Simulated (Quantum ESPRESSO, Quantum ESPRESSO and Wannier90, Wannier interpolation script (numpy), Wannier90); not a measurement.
## Rh: Hall response at cheaper and tighter settings

Cheaper and tighter settings are run for Rh. Which results move, and what do they cost?

Calculated with Quantum ESPRESSO and Wannier90; PBE, plane waves, spinors with spin–orbit coupling; Wannier interpolation.

The database entry behind the starting cell differs from later determinations by our own check (an axis about 0.2 % short against later determinations), so it need not match the best structure at ambient conditions.

### Step 1. The starting structure

It takes space group Fm-3m (No. 225, cubic). The conventional cell has a = 3.796 Å, b = 3.796 Å, c = 3.796 Å, α = 90.00°, β = 90.00°, γ = 90.00°. Nearest to Rh lie 12 Rh at 2.68 Å.

The cell is taken from the Crystallography Open Database. 

### Step 2. SCF on spinors, Quantum ESPRESSO

A spin Hall current needs spin–orbit coupling here, so the states are spinors from the start. The run fixes the density and the energy scale for the windows of the Wannier step.

The input, scf.in:

```
&control
  calculation = 'scf', prefix = 'w', outdir = './tmp', pseudo_dir = './pseudo'
/
&system
  ibrav = 0, nat = 1, ntyp = 1
  ecutwfc = 66
  occupations = 'smearing', smearing = 'fd', degauss = 0.003675
  nbnd = 29
  noncolin = .true., lspinorb = .true.
/
&electrons
  conv_thr = 1e-09, mixing_beta = 0.4, mixing_mode = 'plain', electron_maxstep = 100
/
CELL_PARAMETERS angstrom
 0.00000000 1.89785000 1.89785000
 1.89785000 0.00000000 1.89785000
 1.89785000 1.89785000 0.00000000
ATOMIC_SPECIES
 Rh 1.0 Rh.upf
ATOMIC_POSITIONS crystal
 Rh 0.00000000 0.00000000 0.00000000
K_POINTS automatic
 8 8 8 0 0 0
```

Run with:

```
OMP_NUM_THREADS=1 mpirun -n 4 pw.x -nk 4 -in scf.in > scf.out
```

What it wrote:

```text
[excerpt: banner, timings and solver notes left out]
Program PWSCF v.7.5 starts
     bravais-lattice index     =            0
     lattice parameter (alat)  =       5.0720  a.u.
     unit-cell volume          =      92.2597 (a.u.)^3
     number of atoms/cell      =            1
     number of atomic types    =            1
     number of electrons       =        17.00
     number of Kohn-Sham states=           29
[...]
Called by electrons:
     Called by c_bands:
     Called by *egterg:
     Called by h_psi:
                                        0.00s GPU  (     265 calls)
     General routines
     Parallel routines
=------------------------------------------------------------------------------=
   JOB DONE.
=------------------------------------------------------------------------------=
=------------------------------------------------------------------------------=
   JOB DONE.
=------------------------------------------------------------------------------=
[key lines of the parts left out:]
!    total energy              =    -234.55021876 Ry
the Fermi energy is    22.8891 ev
convergence has been achieved in   8 iterations
```

The job ended after 7.3 s (4 MPI ranks of Arm Neoverse V1, shared host; 29 s of CPU time).

Numbers from this step:

```
Fermi energy : 22.89 eV
```

The run, held to time reversal, converged; its Fermi energy lies at 22.89 eV on this program's zero.

### Step 3. States on the Wannier mesh

This interface needs every point of a uniform mesh, without symmetry, and many empty states for the outer window.

The input, nscf.in:

```
&control
  calculation = 'nscf', prefix = 'w', outdir = './tmp', pseudo_dir = './pseudo', verbosity = 'low'
/
&system
  ibrav = 0, nat = 1, ntyp = 1
  ecutwfc = 66
  occupations = 'smearing', smearing = 'fd', degauss = 0.003675
  nbnd = 46
  noncolin = .true., lspinorb = .true.
  nosym = .true., noinv = .true.
/
&electrons
  conv_thr = 1e-09, mixing_beta = 0.4, mixing_mode = 'plain', electron_maxstep = 100, diago_full_acc = .true.
/
CELL_PARAMETERS angstrom
 0.00000000 1.89785000 1.89785000
 1.89785000 0.00000000 1.89785000
 1.89785000 1.89785000 0.00000000
ATOMIC_SPECIES
 Rh 1.0 Rh.upf
ATOMIC_POSITIONS crystal
 Rh 0.00000000 0.00000000 0.00000000
K_POINTS crystal
125
 0.0000000000 0.0000000000 0.0000000000 0.00800000
 0.0000000000 0.0000000000 0.2000000000 0.00800000
 0.0000000000 0.0000000000 0.4000000000 0.00800000
 ... (the rest of the uniform mesh)
```

Run with:

```
OMP_NUM_THREADS=1 mpirun -n 4 pw.x -nk 4 -in nscf.in > nscf.out
```

What it wrote:

```text
[excerpt: banner, timings and solver notes left out]
[banner, memory and clock lines left out]
     bravais-lattice index     =            0
     lattice parameter (alat)  =       5.0720  a.u.
     unit-cell volume          =      92.2597 (a.u.)^3
     number of atoms/cell      =            1
     number of atomic types    =            1
     number of electrons       =        17.00
     number of Kohn-Sham states=           46
     kinetic-energy cutoff     =      66.0000  Ry
     charge density cutoff     =     264.0000  Ry
[...]
Dense  grid:     6735 G-vectors     FFT dimensions: (  27,  27,  27)
     The potential is recalculated from file :
     ./tmp/w.save/charge-density
     Starting wfcs are   20 randomized atomic wfcs +   26 random wfcs
     Band Structure Calculation
     End of band structure calculation
     Number of k-points >= 100: set verbosity='high' to print the bands.
     the Fermi energy is    23.1209 ev
     (compare with:    22.8891 eV, computed in scf)
     XML data file, pseudopotentials, collected wavefunctions
                                        0.00s GPU  (    1001 calls)
                                        0.00s GPU  (    1001 calls)
```

Wall time 35 s (4 MPI ranks); 2.3 min of CPU time.

### Step 4. The interface to Wannier90

Overlaps between neighbouring points give spreads and the position operator; the spin matrices serve the spin current.

The input, pw2wan.in:

```
&inputpp
  outdir = './tmp', prefix = 'w', seedname = 'w'
  write_mmn = .true., write_amn = .true., write_spn = .true., spn_formatted = .true.
/
```

Run with:

```
OMP_NUM_THREADS=1 mpirun -n 4 pw2wannier90.x -in pw2wan.in > pw2wannier90.out
```

What it wrote:

```text
[excerpt: banner, timings and solver notes left out]
[banner, memory and clock lines left out]
     Reading nscf_save data
     ./tmp/w.save/
     IMPORTANT: XC functional enforced from input :
     Exchange-correlation= PBE
                           (   1   4   3   4   0   0   0)
     Any further DFT definition will be discarded
     Please, verify this is what you really want
     Reading collected, re-writing distributed wavefunctions
      Spin CASE ( non-collinear )
  Wannier mode is: standalone
  -----------------
  *** Reading nnkp
  -----------------
[...]
0.000000    0.000000    0.000000  1  1  1    1.000000
[... cut ...]
  *** Compute  A projections
  Number of local k points =      125
  AMN calculated
  ---------------
  *** Compute  M
  ---------------
  Number of local k points =      125
  MMN calculated
  ------------------
  *** Compute  Spin
  ------------------
  Number of local k points =      125
  SPIN calculated
  *** Orbital terms are not computed
  *** SHC terms are not computed
  ----------------
  *** Write bands
  ----------------
  *** Plot info is not printed
  *** Parity info is not printed
  ------------
  *** Stop pp
  ------------
     Internal routines:
     Internal routines:
```

The job ended after 11 s (4 MPI ranks).

### Step 5. Subspace and localisation

Wannier90 first disentangles the subspace, then fixes the gauge.

The input, w.win:

```
num_wann = 18
num_bands = 38
exclude_bands = 1-8
dis_win_max = 65.18
dis_froz_max = 24.89
dis_num_iter = 200
dis_conv_tol = 1e-7
dis_mix_ratio = 0.8
num_iter = 200
conv_tol = 1e-6
conv_window = 4
num_print_cycles = 50
guiding_centres = true
spinors = true
spn_formatted = true
write_u_matrices = true
begin projections
f=0.000000,0.000000,0.000000:s;p;d
end projections
begin unit_cell_cart
ang
 0.00000000 1.89785000 1.89785000
 1.89785000 0.00000000 1.89785000
 1.89785000 1.89785000 0.00000000
end unit_cell_cart
begin atoms_frac
Rh 0.00000000 0.00000000 0.00000000
end atoms_frac
mp_grid = 5 5 5
begin kpoints
 0.0000000000 0.0000000000 0.0000000000
 0.0000000000 0.0000000000 0.2000000000
 0.0000000000 0.0000000000 0.4000000000
 ... (the rest of the uniform mesh)
end kpoints
```

Run with:

```
OMP_NUM_THREADS=1 mpirun -n 4 wannier90.x w > wannier90.out
```

What it wrote:

```text
[excerpt: banners, tables of k-points and intermediate centres left out]
                                    SYSTEM
                                    ------
                              Lattice Vectors (Ang)
                    a_1     0.000000   1.897850   1.897850
                    a_2     1.897850   0.000000   1.897850
                    a_3     1.897850   1.897850   0.000000
                   Unit Cell Volume:      13.67148  (Ang^3)
                        Reciprocal-Space Vectors (Ang^-1)
                    b_1    -1.655343   1.655343   1.655343
[...]
 All done: wannier90 exiting
```

Numbers from this step:

```
gauge-invariant spread : 13.49 Å²
diagonal spread        : 5.16e-4 Å²
off-diagonal spread    : 8.455 Å²
total spread           : 21.94 Å²
```

Interpolated by postw90 (geninterp) along a path through the zone, the model misses the run's bands near the Fermi energy by 26 meV r.m.s. (208 meV at most).

### Step 6. Sums over the zone

The spin Berry curvature peaks sharply where spin–orbit coupling splits states near the Fermi energy, so the sum is repeated on finer meshes, and a temperature smooths the occupation step.

A script takes Wannier90's subspace and gauge as they are, with no iterations of its own, and reads the exact spin matrices. Pairs of states closer than 0.02 eV are damped in the spin and orbital sums (the key broadening serves the optics alone). Meshes are rounded to multiples of the Wannier mesh, and the results are averaged over the point group, which imposes its zeros and equalities. The key l_leaves_out drops the listed p shells from the orbital operator. 

The input, berry.in:

```
seed = w
model = wannier90
reduce_mesh = true
fermi_energy = 22.88914
temperature = 300
threads = 4
electrons = 9
meshes = 45 45 45  95 95 95  145 145 145
outer_window = 14.65 65.18
frozen_window = 14.65 24.89
l_leaves_out = 2  # p shells of the metals
broadening = 0.2
```

Run with:

```
python berry.py berry.in
```

What it wrote:

```text
Wannier interpolation of Berry-phase quantities

 bands 38, functions 18, k-points 125 (5 5 5), neighbours 8
 states in the outer window: 32 to 34; frozen: 10 to 12
 subspace: Omega_I = 13.4856 A^2 [...]; least singular value of the projections 1.26e-01; [...]; share on the trial orbitals 0.9938
 total spread 21.9414 A^2
   n      centre (A)                     spread (A^2)
   1    0.0000    0.0000    0.0000     1.6271
   2    0.0000    0.0000    0.0000     1.6271
   3    0.0000    0.0000    0.0000     1.9538
   4    0.0000    0.0000    0.0000     1.9538
   5    0.0000    0.0000    0.0000     1.9539
   6    0.0000    0.0000    0.0000     1.9539
[...]
sums are averaged over 96 operations of the point group (48 with time reversal)
 Fermi level of the model for 9 electrons at 300 K: 22.8774 eV (-12 meV from the typed one)
 model ready after 3 s

 anomalous Hall conductivity at the Fermi level (S/cm)
   mesh            T = 0: yz          zx          xy    |  T: yz          zx          xy       seconds   points summed
   45   45   45          0.0         0.0         0.0  |         0.0         0.0         0.0      12.7     91125
   95   95   95          0.0         0.0         0.0  |         0.0         0.0         0.0       4.0     27500
  145  145  145          0.0         0.0         0.0  |         0.0         0.0         0.0      12.1     85000
 mesh 45 45 45: spin Hall z:xy x:yz y:zx     893.4     893.4     893.4; orbital    3941.0    3941.0    3941.0; Nernst   0.000   0.000   0.000
 mesh 95 95 95: spin Hall z:xy x:yz y:zx     882.7     882.7     882.7; orbital    3935.0    3935.0    3935.0; Nernst   0.000   0.000   0.000
 mesh 145 145 145: spin Hall z:xy x:yz y:zx     886.3     886.3     886.3; orbital    3936.8    3936.8    3936.8; Nernst   0.000   0.000   0.000
 largest part removed by the averaging on the shifted mesh 45 45 45 (noise of model and mesh): ahc 0, shc 14, ohc 25

 at the Fermi level, T = 300 K: states below 9.000, density of states 1.274 /eV a cell
[...]
plasma energies xx yy zz (eV):    9.779    9.779    9.779
[...]
spin Hall conductivity ((hbar/e) S/cm); rows current, columns field
   x         0.0        0.0        0.0
             0.0        0.0      886.3
             0.0     -886.3        0.0
   y         0.0        0.0     -886.3
             0.0        0.0        0.0
           886.3        0.0        0.0
   z         0.0      886.3        0.0
          -886.3        0.0        0.0
             0.0        0.0        0.0
 orbital (atom-centred) Hall conductivity ((hbar/e) S/cm); rows current, columns field
   x         0.0        0.0        0.0
             0.0        0.0     3936.8
             0.0    -3936.8        0.0
   y         0.0        0.0    -3936.8
             0.0        0.0        0.0
          3936.8        0.0        0.0
   z         0.0     3936.8        0.0
         -3936.8        0.0        0.0
             0.0        0.0        0.0
[...]
done after 32 s
```

Run time: 32 s. Hardware: 4 threads; peak memory 0.19 GiB.

The model follows the run's bands within 1.5 eV of the Fermi energy to 26 meV r.m.s. and 208 meV at worst, inside the 50 and 400 meV that were set as limits.

On the meshes from coarse to fine the spin Hall component z:xy at 300 K reads 893, 883 and 886 (hbar/e) S/cm. The last step changes it by under 1 %, so at the Fermi energy the sum has settled for this model.

T = 300 K, mesh [145, 145, 145]. Table of spin Hall conductivity, z:xy = x:yz = y:zx by shift of the Fermi energy, zero at the neutral filling:

```
shift of the Fermi energy (eV)  spin Hall conductivity, z:xy = x:yz = y:zx ((hbar/e) S/cm)
                         -1.50                                                        -200
                         -1.40                                                        -164
                         -1.30                                                        -149
                         -1.20                                                        -182
                         -1.10                                                        -305
                         -1.00                                                        -269
                         -0.90                                                        -110
                         -0.80                                                         -21
                         -0.65                                                        94.5
                         -0.55                                                         177
                         -0.45                                                         265
                         -0.35                                                         362
                         -0.25                                                         459
                         -0.15                                                         587
                         -0.05                                                         769
                          0.00                                                         886
                          0.05                                                        1021
                          0.15                                                        1324
                          0.25                                                        1563
                          0.35                                                        1638
                          0.45                                                        1598
                          0.55                                                        1454
                          0.65                                                        1156
                          0.80                                                         843
                          0.90                                                         662
                          1.00                                                         489
                          1.10                                                         364
                          1.20                                                         312
                          1.30                                                         277
                          1.40                                                         250
                          1.50                                                         227
```

### Step 7. SCF on spinors, Quantum ESPRESSO

The chain is run anew with the cutoff, the self-consistent mesh, the Wannier mesh and the top of the frozen window raised together, so their effects aren't told apart.

scf.in: that of step 2 with these lines changed.

```diff
@@ -5,3 +5,3 @@
   ibrav = 0, nat = 1, ntyp = 1
-  ecutwfc = 66
+  ecutwfc = 75
   occupations = 'smearing', smearing = 'fd', degauss = 0.003675
@@ -22,2 +22,2 @@
 K_POINTS automatic
- 8 8 8 0 0 0
+ 9 9 9 0 0 0
```

Run with:

```
OMP_NUM_THREADS=1 mpirun -n 4 pw.x -nk 4 -in scf.in > scf.out
```

What it wrote:

```text
[excerpt: banner, timings and solver notes left out]
[banner, memory and clock lines left out]
     bravais-lattice index     =            0
     lattice parameter (alat)  =       5.0720  a.u.
     unit-cell volume          =      92.2597 (a.u.)^3
     number of atoms/cell      =            1
     number of atomic types    =            1
     number of electrons       =        17.00
     number of Kohn-Sham states=           29
[...]
The total energy is F=E-TS. E is the sum of the following terms:
     one-electron contribution =     -49.56277098 Ry
     hartree contribution      =      37.59354971 Ry
     xc contribution           =     -37.86315727 Ry
     ewald contribution        =    -184.72827348 Ry
     convergence has been achieved in   8 iterations
     XML data file, charge density, pseudopotentials, collected wavefunctions
                                        0.00s GPU  (     307 calls)
                                        0.00s GPU  (     307 calls)
[key lines of the parts left out:]
!    total energy              =    -234.56124227 Ry
the Fermi energy is    22.7923 ev
```

Run time: 8.3 s. Hardware: 4 MPI ranks.

Numbers from this step:

```yaml
fermi_energy: 22.79 eV
```

The run, held to time reversal, converged; its Fermi energy lies at 22.79 eV on this program's zero.

Against the run before, the free energy moves by -150 meV an atom.

### Step 8. Subspace and localisation

Wannier90 is run for this member, with up to 200 localisation steps.

w.win: that of step 5 with these lines changed.

```diff
@@ -3,4 +3,4 @@
 exclude_bands = 1-8
-dis_win_max = 65.18
-dis_froz_max = 24.89
+dis_win_max = 65.16
+dis_froz_max = 25.79
 dis_num_iter = 200
@@ -28,7 +28,7 @@
 end atoms_frac
-mp_grid = 5 5 5
+mp_grid = 6 6 6
 begin kpoints
  0.0000000000 0.0000000000 0.0000000000
- 0.0000000000 0.0000000000 0.2000000000
- 0.0000000000 0.0000000000 0.4000000000
+ 0.0000000000 0.0000000000 0.1666666667
+ 0.0000000000 0.0000000000 0.3333333333
  ... (the rest of the uniform mesh)
```

Run with:

```
OMP_NUM_THREADS=1 mpirun -n 4 wannier90.x w > wannier90.out
```

What it wrote:

```text
[excerpt: banners, tables of k-points and intermediate centres left out]
                                    SYSTEM
                                    ------
                              Lattice Vectors (Ang)
                    a_1     0.000000   1.897850   1.897850
                    a_2     1.897850   0.000000   1.897850
                    a_3     1.897850   1.897850   0.000000
                   Unit Cell Volume:      13.67148  (Ang^3)
                        Reciprocal-Space Vectors (Ang^-1)
                    b_1    -1.655343   1.655343   1.655343
[...]
 All done: wannier90 exiting
```

This step gave:

```yaml
gauge_invariant_spread: 14.16 Å²
diagonal_spread: 8.31e-4 Å²
off_diagonal_spread: 8.919 Å²
total_spread: 23.08 Å²
```

Interpolated by postw90 (geninterp) along a path through the zone, the model misses the run's bands near the Fermi energy by 16 meV r.m.s. (105 meV at most).

(Part 1 of 2 ends here.)

[Logs and program files are shortened in this print: banners, set-up blocks, solver, clock and traceback lines can be left out without a mark of their own.]

[Logs are printed without paths, hosts, clocks, repeated set-up lines and the standing remarks that a program may print on its own settings, such as how far it seeks lower states.]

[Hosts, paths, dates, database ids (printed as entryN), source tags and the programs' standing remarks are cut or masked in the printed files.]

[Where a cell is said to come from a database of computed structures, the database is the Materials Project.]

[Lattice constants of own cells that a recipe calls measured were typed without a cited source.]
